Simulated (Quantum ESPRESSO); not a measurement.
# The valence band of BaZrO3 as photoemission sees it, part 17 of 18

Aim: the valence spectrum of BaZrO3 from He I to hard X-rays, and which orbitals make each feature.

Quantum ESPRESSO 7.5; DFT, PBE, plane waves, ultrasoft GBRV pseudopotentials, scalar-relativistic (the session's first sound run).

So far. Step 14 (A coarser DOS mesh: self-consistent run): The run ends at a pressure of 4.55 GPa. Step 17 (Other settings: self-consistent run: degauss = 0.01029): Against step 2 (now smearing width 0.14 eV), the free energy stays within 0.05 meV an atom and the gap on the k-mesh stays at 3.24 eV.

### 18. Other settings: levels for the DOS: degauss = 0.01029

Level of this step: DFT, PBE, plane waves, ultrasoft GBRV pseudopotentials, scalar-relativistic; changed: degauss = 0.01029 (Quantum ESPRESSO).

The levels for the density of states are solved on the fixed potential, without another SCF cycle.

nscf.in reads:

```
&control
  calculation = 'nscf'
  prefix = 'pes'
  outdir = './tmp'
  pseudo_dir = './pp'
  verbosity = 'high'
/
&system
  ibrav = 0
  nat = 5
  ntyp = 3
  ecutwfc = 40.0
  ecutrho = 200.0
  occupations = 'smearing'
  nbnd = 34
  smearing = 'fd'
  degauss = 0.01029
/
&electrons
  conv_thr = 3e-08
  mixing_beta = 0.5
  electron_maxstep = 120
  diago_full_acc = .true.
/
ATOMIC_SPECIES
Ba 137.3270 ba_pbe_v1.uspp.F.UPF
Zr 91.2240 zr_pbe_v1.uspp.F.UPF
O 15.9990 o_pbe_v1.2.uspp.F.UPF
CELL_PARAMETERS angstrom
 4.191340000 0.000000000 0.000000000
 0.000000000 4.191340000 0.000000000
 0.000000000 0.000000000 4.191340000
ATOMIC_POSITIONS crystal
Ba 0.000000000 0.000000000 0.000000000
Zr 0.500000000 0.500000000 0.500000000
O 0.500000000 0.500000000 0.000000000
O 0.500000000 0.000000000 0.500000000
O 0.000000000 0.500000000 0.500000000
K_POINTS automatic
10 10 10 0 0 0
```

Run with:

```
> OMP_NUM_THREADS=1 mpirun -n 4 pw.x -nk 4 -in nscf.in > nscf.out
```

Output:

```text
[banner, memory and clock lines left out]
Program PWSCF v.7.5 starts

          URL

     Atomic positions and unit cell read from directory:
     ./tmp/pes.save/

     Message from routine setup:
     using ibrav=0 with symmetry is DISCOURAGED, use correct ibrav instead

     G-vector sticks info

     bravais-lattice index     =            0
     lattice parameter (alat)  =       7.9205  a.u.
     unit-cell volume          =     496.8843 (a.u.)^3
     number of atoms/cell      =            5
     number of atomic types    =            3
     number of electrons       =        40.00
     number of Kohn-Sham states=           34
     kinetic-energy cutoff     =      40.0000  Ry
     charge density cutoff     =     200.0000  Ry
     Exchange-correlation= SLA  PW   PBE  PBE
                           (   1   4   3   4   0   0   0)

     celldm(1)=   7.920485  celldm(2)=   0.000000  celldm(3)=   0.000000
     celldm(4)=   0.000000  celldm(5)=   0.000000  celldm(6)=   0.000000

     crystal axes: (cart. coord. in units of alat)
               a(1) = (   1.000000   0.000000   0.000000 )
               a(2) = (   0.000000   1.000000   0.000000 )
               a(3) = (   0.000000   0.000000   1.000000 )

     reciprocal axes: (cart. coord. in units 2 pi/alat)
               b(1) = (  1.000000  0.000000  0.000000 )
               b(2) = (  0.000000  1.000000  0.000000 )
               b(3) = (  0.000000  0.000000  1.000000 )

     PseudoPot. # 1 for Ba read from file:
     ./pp/ba_pbe_v1.uspp.F.UPF
     Pseudo is Ultrasoft + core correction, Zval = 10.0
     Generated by new atomic code, or converted to UPF format
     Using radial grid of  907 points,  7 beta functions with:
                l(1) =   0
                l(2) =   0
                l(3) =   1
                l(4) =   1
                l(5) =   2
                l(6) =   2
                l(7) =   3
     Q(r) pseudized with  6 coefficients,  rinner =    1.700   1.700   1.700
                                                       1.700   1.700   1.700
                                                       1.700

     PseudoPot. # 2 for Zr read from file:
     ./pp/zr_pbe_v1.uspp.F.UPF
     Pseudo is Ultrasoft + core correction, Zval = 12.0
     Generated by new atomic code, or converted to UPF format
     Using radial grid of  887 points,  6 beta functions with:
                l(1) =   0
                l(2) =   0
                l(3) =   1
                l(4) =   1
                l(5) =   2
                l(6) =   2
     Q(r) pseudized with  6 coefficients,  rinner =    1.200   1.200   1.200
                                                       1.200   1.200

     PseudoPot. # 3 for O  read from file:
     ./pp/o_pbe_v1.2.uspp.F.UPF
     Pseudo is Ultrasoft + core correction, Zval =  6.0
     Generated by new atomic code, or converted to UPF format
     Using radial grid of  737 points,  5 beta functions with:
                l(1) =   0
                l(2) =   0
                l(3) =   1
                l(4) =   1
                l(5) =   2
     Q(r) pseudized with  8 coefficients,  rinner =    0.900   0.900   0.900
                                                       0.900   0.900

     atomic species   valence    mass     pseudopotential
     Ba               10.00   137.32700     Ba( 1.00)
     Zr               12.00    91.22400     Zr( 1.00)
     O                 6.00    15.99900     O ( 1.00)

     48 Sym. Ops., with inversion, found

                                    s                        frac. trans.

      isym =  1     identity

 cryst.   s( 1) = (     1          0          0      )
                  (     0          1          0      )
                  (     0          0          1      )

 cart.    s( 1) = (  1.0000000  0.0000000  0.0000000 )
                  (  0.0000000  1.0000000  0.0000000 )
                  (  0.0000000  0.0000000  1.0000000 )

      isym =  2     180 deg rotation - cart. axis [0,0,1]

 cryst.   s( 2) = (    -1          0          0      )
                  (     0         -1          0      )
                  (     0          0          1      )

 cart.    s( 2) = ( -1.0000000  0.0000000  0.0000000 )
                  (  0.0000000 -1.0000000  0.0000000 )
                  (  0.0000000  0.0000000  1.0000000 )

      isym =  3     180 deg rotation - cart. axis [0,1,0]

 cryst.   s( 3) = (    -1          0          0      )
                  (     0          1          0      )
                  (     0          0         -1      )

 cart.    s( 3) = ( -1.0000000  0.0000000  0.0000000 )
                  (  0.0000000  1.0000000  0.0000000 )
                  (  0.0000000  0.0000000 -1.0000000 )

      isym =  4     180 deg rotation - cart. axis [1,0,0]

 cryst.   s( 4) = (     1          0          0      )
                  (     0         -1          0      )
                  (     0          0         -1      )

 cart.    s( 4) = (  1.0000000  0.0000000  0.0000000 )
                  (  0.0000000 -1.0000000  0.0000000 )
                  (  0.0000000  0.0000000 -1.0000000 )

      isym =  5     180 deg rotation - cart. axis [1,1,0]

 cryst.   s( 5) = (     0          1          0      )
[...]
cart.    s( 5) = (  0.0000000  1.0000000  0.0000000 )
[...]
isym =  6     180 deg rotation - cart. axis [1,-1,0]

 cryst.   s( 6) = (     0         -1          0      )
[...]
cart.    s( 6) = (  0.0000000 -1.0000000  0.0000000 )
[...]
isym =  7      90 deg rotation - cart. axis [0,0,-1]

 cryst.   s( 7) = (     0         -1          0      )
[...]
cart.    s( 7) = (  0.0000000  1.0000000  0.0000000 )
[...]
isym =  8      90 deg rotation - cart. axis [0,0,1]

 cryst.   s( 8) = (     0          1          0      )
[...]
cart.    s( 8) = (  0.0000000 -1.0000000  0.0000000 )
[...]
isym =  9     180 deg rotation - cart. axis [1,0,1]

 cryst.   s( 9) = (     0          0          1      )
[...]
cart.    s( 9) = (  0.0000000  0.0000000  1.0000000 )
[...]
isym = 10     180 deg rotation - cart. axis [-1,0,1]

 cryst.   s(10) = (     0          0         -1      )
[...]
cart.    s(10) = (  0.0000000  0.0000000 -1.0000000 )
[...]
isym = 11      90 deg rotation - cart. axis [0,1,0]

 cryst.   s(11) = (     0          0         -1      )
[...]
cart.    s(11) = (  0.0000000  0.0000000  1.0000000 )
[...]
isym = 12      90 deg rotation - cart. axis [0,-1,0]

[...]
Computing kpt #:     6  of    14 on this pool

     Computing kpt #:     7  of    14 on this pool

     Computing kpt #:     8  of    14 on this pool

     Computing kpt #:     9  of    14 on this pool

     Computing kpt #:    10  of    14 on this pool

     Computing kpt #:    11  of    14 on this pool

     Computing kpt #:    12  of    14 on this pool

     Computing kpt #:    13  of    14 on this pool

     Computing kpt #:    14  of    14 on this pool

     ethr =  7.50E-11,  avg # of iterations = 46.2

     End of band structure calculation

          k = 0.0000 0.0000 0.0000 (  2103 PWs)   bands (ev):

   -37.0619 -15.2508 -15.2273 -15.2273 -15.2273  -6.3684  -6.0875  -6.0875
    -0.3952  -0.3952  -0.3952   8.5080   8.5080   8.5080   8.9504   8.9504
     8.9504   9.7357   9.7357   9.7357  13.1770  13.1770  13.1770  14.6855
    14.6855  15.9217  17.4255  17.4255  18.5214  18.5214  18.5214  20.4763
    20.8340  20.8340

     occupation numbers
     1.0000   1.0000   1.0000   1.0000   1.0000   1.0000   1.0000   1.0000
     1.0000   1.0000   1.0000   1.0000   1.0000   1.0000   1.0000   1.0000
     1.0000   1.0000   1.0000   1.0000   0.0000   0.0000   0.0000   0.0000
     0.0000   0.0000   0.0000   0.0000   0.0000   0.0000   0.0000   0.0000
     0.0000   0.0000

          k = 0.0000 0.0000 0.1000 (  2108 PWs)   bands (ev):

   -37.0617 -15.3215 -15.2266 -15.2266 -15.1747  -6.3610  -6.0852  -6.0280
    -0.3886  -0.3886  -0.3758   8.3519   8.4749   8.4749   8.8542   8.8542
     8.8771   9.4547   9.6985   9.6985  13.2084  13.4088  13.4088  14.8439
    14.8479  16.1437  17.4258  17.7531  18.3888  18.5630  18.5630  20.5442
    20.7643  20.8490

     occupation numbers
     1.0000   1.0000   1.0000   1.0000   1.0000   1.0000   1.0000   1.0000
     1.0000   1.0000   1.0000   1.0000   1.0000   1.0000   1.0000   1.0000
     1.0000   1.0000   1.0000   1.0000   0.0000   0.0000   0.0000   0.0000
     0.0000   0.0000   0.0000   0.0000   0.0000   0.0000   0.0000   0.0000
     0.0000   0.0000

          k = 0.0000 0.0000 0.2000 (  2120 PWs)   bands (ev):

[...]
20.6882  20.8170

     occupation numbers
[...]
0.0000   0.0000

          k = 0.0000 0.0000 0.3000 (  2112 PWs)   bands (ev):

[...]
20.6371  20.8237

     occupation numbers
[...]
0.0000   0.0000

          k = 0.0000 0.0000 0.4000 (  2124 PWs)   bands (ev):

[...]
20.6142  20.8893

     occupation numbers
[...]
0.0000   0.0000

          k = 0.0000 0.0000-0.5000 (  2104 PWs)   bands (ev):

[...]
20.8752  20.8752

     occupation numbers
[...]
0.0000   0.0000

          k = 0.0000 0.1000 0.1000 (  2109 PWs)   bands (ev):

[...]
20.7753  20.7794

     occupation numbers
[...]
0.0000   0.0000

          k = 0.0000 0.1000 0.2000 (  2117 PWs)   bands (ev):

[...]
occupation numbers
[...]
k = 0.0000 0.1000 0.3000 (  2107 PWs)   bands (ev):

[...]
occupation numbers
[...]
k = 0.0000 0.1000 0.4000 (  2111 PWs)   bands (ev):

[...]
occupation numbers
[...]
k = 0.0000 0.1000-0.5000 (  2110 PWs)   bands (ev):

[...]
occupation numbers
[...]
k = 0.0000 0.2000 0.2000 (  2111 PWs)   bands (ev):

[...]
occupation numbers
[...]
k = 0.0000 0.2000 0.3000 (  2121 PWs)   bands (ev):

[...]
occupation numbers
[...]
k = 0.0000 0.2000 0.4000 (  2113 PWs)   bands (ev):

[...]
occupation numbers
[...]
k = 0.0000 0.2000-0.5000 (  2122 PWs)   bands (ev):

[...]
occupation numbers
[...]
k = 0.0000 0.3000 0.3000 (  2121 PWs)   bands (ev):

[...]
occupation numbers
[...]
k = 0.0000 0.3000 0.4000 (  2125 PWs)   bands (ev):

[...]
k = 0.0000 0.3000-0.5000 (  2126 PWs)   bands (ev):

[...]
k = 0.0000 0.4000 0.4000 (  2116 PWs)   bands (ev):

[...]
k = 0.0000 0.4000-0.5000 (  2128 PWs)   bands (ev):

[...]
k = 0.0000-0.5000-0.5000 (  2160 PWs)   bands (ev):

[...]
k = 0.1000 0.1000 0.1000 (  2103 PWs)   bands (ev):

[...]
k = 0.1000 0.1000-0.5000 (  2130 PWs)   bands (ev):

[...]
k = 0.1000 0.2000-0.5000 (  2120 PWs)   bands (ev):

[...]
k = 0.1000 0.3000-0.5000 (  2132 PWs)   bands (ev):

[...]
k = 0.1000 0.4000-0.5000 (  2124 PWs)   bands (ev):

[...]
k = 0.1000-0.5000-0.5000 (  2124 PWs)   bands (ev):

[...]
k = 0.2000 0.2000 0.4000 (  2138 PWs)   bands (ev):

[...]
k = 0.2000 0.2000-0.5000 (  2130 PWs)   bands (ev):

[...]
k = 0.2000 0.3000 0.3000 (  2126 PWs)   bands (ev):

[...]
k = 0.2000 0.3000 0.4000 (  2127 PWs)   bands (ev):

[...]
k = 0.2000 0.3000-0.5000 (  2126 PWs)   bands (ev):

[...]
k = 0.2000 0.4000 0.4000 (  2132 PWs)   bands (ev):

[...]
k = 0.2000 0.4000-0.5000 (  2118 PWs)   bands (ev):

[...]
k = 0.2000-0.5000-0.5000 (  2132 PWs)   bands (ev):

[...]
k = 0.3000 0.3000 0.3000 (  2133 PWs)   bands (ev):

[...]
k = 0.3000 0.3000 0.4000 (  2134 PWs)   bands (ev):

[...]
k = 0.3000 0.3000-0.5000 (  2128 PWs)   bands (ev):

[...]
occupation numbers
[...]
k = 0.3000 0.4000 0.4000 (  2135 PWs)   bands (ev):

[...]
occupation numbers
[...]
k = 0.3000 0.4000-0.5000 (  2138 PWs)   bands (ev):

[...]
occupation numbers
[...]
k = 0.3000-0.5000-0.5000 (  2132 PWs)   bands (ev):

[...]
occupation numbers
[...]
k = 0.4000 0.4000 0.4000 (  2146 PWs)   bands (ev):

[...]
21.0365  21.0365

     occupation numbers
[...]
0.0000   0.0000

          k = 0.4000 0.4000-0.5000 (  2134 PWs)   bands (ev):

[...]
21.0553  21.0756

     occupation numbers
[...]
0.0000   0.0000

          k = 0.4000-0.5000-0.5000 (  2144 PWs)   bands (ev):

[...]
20.9966  21.0956

     occupation numbers
[...]
0.0000   0.0000

          k =-0.5000-0.5000-0.5000 (  2176 PWs)   bands (ev):

   -37.0535 -15.4555 -15.4555 -15.4555 -15.1200  -5.1535  -5.1535  -5.1535
    -0.8876  -0.8876  -0.8876   6.2278   6.2278   6.4713   7.4375   7.4375
     7.4375   9.9420   9.9420   9.9420  16.0092  16.0092  16.0092  16.9389
    16.9389  16.9389  19.1903  19.1903  20.1894  20.1894  20.1894  20.3581
    20.6398  21.1179

     occupation numbers
     1.0000   1.0000   1.0000   1.0000   1.0000   1.0000   1.0000   1.0000
     1.0000   1.0000   1.0000   1.0000   1.0000   1.0000   1.0000   1.0000
     1.0000   1.0000   1.0000   1.0000   0.0000   0.0000   0.0000   0.0000
     0.0000   0.0000   0.0000   0.0000   0.0000   0.0000   0.0000   0.0000
     0.0000   0.0000

     the Fermi energy is    11.6989 ev
     (compare with:    11.6750 eV, computed in scf)

     XML data file, pseudopotentials, collected wavefunctions

                                        0.00s GPU  (     695 calls)
```

The job ended after 12 s (4 MPI ranks of Intel Xeon at 2.80GHz (Skylake/Cascade Lake), shared host; 46 s of CPU time).

Numbers from this step:

| Item | Value |
| --- | --- |
| Fermi energy | 11.70 eV |

[end of part 17 of 18]

[Logs are printed without paths, hosts, clocks, repeated set-up lines and the standing remarks that a program may print on its own settings, such as how far it seeks lower states.]

[Hosts, paths, dates, database ids (printed as entryN), source tags and the programs' standing remarks are cut or masked in the printed files.]

[Maps of the electrostatic potential energy from the unnamed code leave out the sawtooth potential of an applied field or a dipole correction, so their vacuum need not be flat; work functions include it.]

[Peak lists hold at most the 14 tallest peaks of each spectrum; further lines can be left out.]
